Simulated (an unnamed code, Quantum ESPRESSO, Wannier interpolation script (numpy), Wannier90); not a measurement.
# Mn2N: intrinsic Hall effects, part 3 of 3

How large a transverse current does the Berry curvature of Mn2N drive, and how does it follow the filling?

unnamed code; PBEsol with U = 4 eV on Mn, plane waves, spinors with spin–orbit coupling; Wannier interpolation.

So far. Step 4 (Sums over the zone): On the meshes from coarse to fine the spin Hall component z:xy at 300 K reads -55, 10 and 3 (hbar/e) S/cm. The value is small, and the last step changes it by about 7. Step 5 (A second gauge): On the same mesh the Hall value goes from -272 to -250 S/cm, a change of 8.4 %. The Nernst value goes from -0.43 to -0.54 A/(m K).

**6. Another try**

Level of this step: Wannier interpolation of PBEsol+U plane-wave DFT on spinors with spin-orbit coupling, norm-conserving fully relativistic potentials; rigid bands, intrinsic parts; majority spin along the axis (Wannier interpolation script (numpy)).

One choice of the model is changed to see whether the results hang on it: a narrow outer window.

Contents of berry.in:

```
seed = w
model = projections
fermi_energy = 17.38129
temperature = 300
threads = 4
electrons = 19
moments = 0.000 -0.000 3.442  0.000 -0.000 3.442  0.000 -0.000 0.792
meshes = 30 30 18  65 65 39
reduce_mesh = true
frozen_window = -0.12 19.38
subspace_iterations = 15
spread_steps = 150
start = atomic
broadening = 0.1
outer_window = -0.12 27.52
bands_file = bands.tsv
path = 0 0 0  0.5 0 0  0.33333333 0.33333333 0  0 0 0  0 0 0.5  0.5 0 0.5
check_window = 1.5
```

The run is started by

```
$ python berry.py berry.in
```

The log of the run:

```text
Wannier interpolation of Berry-phase quantities

 bands 57, functions 32, k-points 75 (5 5 3), neighbours 8
 states in the outer window: 32 to 34; frozen: 21 to 23
 subspace: Omega_I = 24.1934 A^2 after 15 iterations; least singular value of the projections 4.38e-12; spread descent 150 steps; share on the trial orbitals 0.9850
 total spread 42.7844 A^2
   n      centre (A)                     spread (A^2)
   1    0.0088    1.6285    0.2261     5.4083
   2   -0.0140    1.6138    0.2585     6.3143
   3    1.4290    0.8200    4.1543     5.4235
   4    1.4016    0.7942    4.1393     6.3138
   5    0.0000    1.6306    1.1029     0.5458
   6   -0.0002    1.6304    1.1130     0.7282
[...]
sums are averaged over 12 operations of the point group (6 with time reversal)
 Fermi level of the model for 19 electrons at 300 K: 17.4730 eV (+92 meV from the typed one)

 bands on the path within 1.5 eV of the Fermi level: miss against the run's own, r.m.s. 136.5 meV, largest 721 meV (669 levels)
 model ready after 12 s

 anomalous Hall conductivity at the Fermi level (S/cm)
   mesh            T = 0: yz          zx          xy    |  T: yz          zx          xy       seconds   points summed
   30   30   18          0.0         0.0      -492.5  |         0.0         0.0      -726.0       7.9     16200
   65   65   39          0.0         0.0      -520.0  |         0.0         0.0      -658.9       8.5     17325
 mesh 30 30 18: spin Hall z:xy x:yz y:zx     -64.5      50.7    -654.6; orbital    2132.9     315.5     663.9; Nernst   0.000   0.000  -0.390
 mesh 65 65 39: spin Hall z:xy x:yz y:zx    -173.3     -46.3    -679.2; orbital    2077.5     305.5     648.8; Nernst   0.000   0.000  -2.144
 largest part removed by the averaging on the shifted mesh 30 30 18 (noise of model and mesh): ahc 88, shc 232, ohc 157

 at the Fermi level, T = 300 K: states below 19.002, density of states 1.945 /eV a cell
 anomalous Nernst conductivity yz zx xy (A/(m K)):     0.000     0.000    -2.144
 plasma energies xx yy zz (eV):    6.861    6.861    6.044
 spin moment of the model (muB):    0.000    0.000    7.350
 orbital moment about the atoms (muB):   0.0000   0.0000   0.0207
 spin Hall conductivity ((hbar/e) S/cm); rows current, columns field
   x       228.5        0.0        0.0
             0.0     -228.5      -46.3
             0.0      679.2        0.0
   y         0.0     -228.5       46.3
          -228.5        0.0        0.0
          -679.2        0.0        0.0
   z         0.0     -173.3        0.0
           173.3        0.0        0.0
             0.0        0.0        0.0
 orbital (atom-centred) Hall conductivity ((hbar/e) S/cm); rows current, columns field
   x       182.1        0.0        0.0
             0.0     -182.1      305.5
             0.0     -648.8        0.0
   y         0.0     -182.1     -305.5
          -182.1        0.0        0.0
           648.8        0.0        0.0
   z         0.0     2077.5        0.0
         -2077.5        0.0        0.0
             0.0        0.0        0.0
[...]
done after 29 s
```

It took 29 s on 4 threads of Arm Neoverse V2, shared host; peak memory 0.36 GiB.

Numbers from this step:

```yaml
gauge_invariant_spread: 24.19 Å²
miss_along_the_path_near_the_fermi_energy_r_m_s: 0.1365 eV
miss_along_the_path_near_the_fermi_energy_largest: 0.7206 eV
total_spread: 42.78 Å²
```

The miss along the path goes from 47 to 136 meV r.m.s. That is beyond the limits, so its sums don't count.

**7. A variant**

One choice of the model is changed to see whether the results hang on it: a higher frozen window.

berry.in: that of step 6 with these lines changed.

```diff
@@ -9,3 +9,3 @@
 reduce_mesh = true
-frozen_window = -0.12 19.38
+outer_window = -0.12 32.58
 subspace_iterations = 15
@@ -14,3 +14,3 @@
 broadening = 0.1
-outer_window = -0.12 27.52
+frozen_window = -0.12 22.38
 bands_file = bands.tsv
```

The run is started by

```
$ python berry.py berry.in
```

The log of the run:

```text
Wannier interpolation of Berry-phase quantities

 bands 57, functions 32, k-points 75 (5 5 3), neighbours 8
 states in the outer window: 34 to 40; frozen: 28 to 30
 subspace: Omega_I = 24.8495 A^2 after 15 iterations; least singular value of the projections 5.03e-02; spread descent 128 steps; share on the trial orbitals 0.9678
 total spread 33.5269 A^2
   n      centre (A)                     spread (A^2)
   1    0.0146    1.6220    0.2508     4.1091
   2   -0.0004    1.6303    0.3959     2.7340
   3    1.3975    0.8239    4.1509     4.1091
   4    1.4126    0.8156    4.0058     2.7340
   5    0.0000    1.6306    1.0963     0.5513
   6    0.0001    1.6305    1.1000     0.7790
[...]
sums are averaged over 12 operations of the point group (6 with time reversal)
 Fermi level of the model for 19 electrons at 300 K: 17.4142 eV (+33 meV from the typed one)

 bands on the path within 1.5 eV of the Fermi level: miss against the run's own, r.m.s. 74.5 meV, largest 445 meV (640 levels)
 model ready after 11 s

 anomalous Hall conductivity at the Fermi level (S/cm)
   mesh            T = 0: yz          zx          xy    |  T: yz          zx          xy       seconds   points summed
   30   30   18          0.0         0.0       -85.4  |         0.0         0.0      -452.0       7.9     16200
   65   65   39          0.0         0.0      -488.9  |         0.0         0.0      -470.1       8.4     17325
 mesh 30 30 18: spin Hall z:xy x:yz y:zx      84.6     425.4    -784.2; orbital    2066.8     442.9     888.7; Nernst   0.000   0.000   1.239
 mesh 65 65 39: spin Hall z:xy x:yz y:zx     107.9     389.3    -692.8; orbital    2061.1     518.8     879.2; Nernst   0.000   0.000   0.714
 largest part removed by the averaging on the shifted mesh 30 30 18 (noise of model and mesh): ahc 77, shc 201, ohc 122

 at the Fermi level, T = 300 K: states below 18.999, density of states 1.963 /eV a cell
 anomalous Nernst conductivity yz zx xy (A/(m K)):     0.000     0.000     0.714
 plasma energies xx yy zz (eV):    5.759    5.759    4.705
 spin moment of the model (muB):    0.000    0.000    7.329
 orbital moment about the atoms (muB):   0.0000   0.0000   0.0202
 spin Hall conductivity ((hbar/e) S/cm); rows current, columns field
   x        80.0        0.0        0.0
             0.0      -80.0      389.3
             0.0      692.8        0.0
   y         0.0      -80.0     -389.3
           -80.0        0.0        0.0
          -692.8        0.0        0.0
   z         0.0      107.9        0.0
          -107.9        0.0        0.0
             0.0        0.0        0.0
 orbital (atom-centred) Hall conductivity ((hbar/e) S/cm); rows current, columns field
   x       235.7        0.0        0.0
             0.0     -235.7      518.8
             0.0     -879.2        0.0
   y         0.0     -235.7     -518.8
          -235.7        0.0        0.0
           879.2        0.0        0.0
   z         0.0     2061.1        0.0
         -2061.1        0.0        0.0
             0.0        0.0        0.0
[...]
done after 27 s
```

Elapsed: 28 s, on 4 threads; peak memory 0.34 GiB.

Read from the output:

| Quantity | Value |
| --- | --- |
| gauge-invariant spread | 24.85 Å² |
| miss along the path near the Fermi energy, r.m.s. | 0.07445 eV |
| miss along the path near the Fermi energy, largest | 0.4451 eV |
| total spread | 33.53 Å² |

The miss along the path goes from 47 to 74 meV r.m.s. That is beyond the limits, so its sums don't count.

**8. By hand**

The volume an atom is 10.14 Å³, and its cube root, d = 2.16 Å, serves as a length scale. One conductance quantum over that length gives (e²/h)/d = 3.874×10⁻⁵ S / 2.16×10⁻⁸ cm = 1794 S/cm. The computed -254 S/cm is -0.14 of that. For a sample with a resistivity of 50 μΩ cm (σ = 2×10⁴ S/cm, a value assumed for the example) the Hall angle would be -254/20000 = -1.3 %.

**9. Results**

| Property | Result |
| --- | --- |
| state | ferromagnetic |
| anomalous Hall conductivity at 300 K (yz, zx, xy) | 0, 0, -254 S/cm |
| anomalous Nernst conductivity at 300 K (yz, zx, xy) | 0, 0, -0.45 A/(m K) |
| spin Hall conductivity z:xy (spin:current,field) at 300 K | 3 (hbar/e) S/cm |
| Wannier functions | 32, miss along the path 47 meV r.m.s. near the Fermi energy |

At 300 K the intrinsic Hall conductivity along the spin axis is -254 S/cm. The spin Hall conductivity z:xy is 3 (hbar/e) S/cm (in doubt, see below). Two sets of Wannier functions give Hall values 8.4 % apart on the same mesh. In doubt: the spin Hall value (the coarsest mesh lies far off, so two meshes alone agree; on the coarsest mesh the averaging over the point group removed a part that isn't small against it). A shift of the Fermi energy by ±0.1 eV moves the largest component between -262 and -127 S/cm, so doping, disorder or another functional can change it much. Leaving out the off-diagonal position elements (the tight-binding limit) moves the Hall vector by 2.3 %. The Nernst value follows the slope of the Hall curve: the Mott formula on that slope gives -0.42 A/(m K) against -0.45 from the full integral. The curvature on the map reaches about 41 Å². The search found 7 touching points with a Chern number within 0.2 eV of the Fermi energy; their charges sum to -5, so the list is not whole. The program's own scan, at 0 K and at its own Fermi energy (-10 meV from the script's), gives (22, -44, -295) S/cm (its stated error, up to 23, counts the sum alone), 75 S/cm from the script's 0 K value on the finest mesh. The script's fixed mesh converges poorly at 0 K, and the two use different Wannier functions. In the results only the spin Hall component with the spin along the moments is given; where spin–orbit splittings are small, it also hangs on the damping of close pairs (0.02 eV here). Only the intrinsic part is computed; wherever there are carriers, scattering adds side-jump and skew parts of either sign. The typed magnetic state was kept; it was not shown to be the lowest, and a real sample may order otherwise. The cell comes from a database of computed structures and need not be a phase that has been made.

[Logs and program files are shortened in this print: banners, set-up blocks, solver, clock and traceback lines can be left out without a mark of their own.]

[Logs are printed without paths, hosts, clocks, repeated set-up lines and the standing remarks that a program may print on its own settings, such as how far it seeks lower states.]

[Hosts, paths, dates, database ids (printed as entryN), source tags and the programs' standing remarks are cut or masked in the printed files.]

[Where a cell is said to come from a database of computed structures, the database is the Materials Project.]

[Lattice constants of own cells that a recipe calls measured were typed without a cited source.]

[This study's Quantum ESPRESSO runs used version 7.5.]
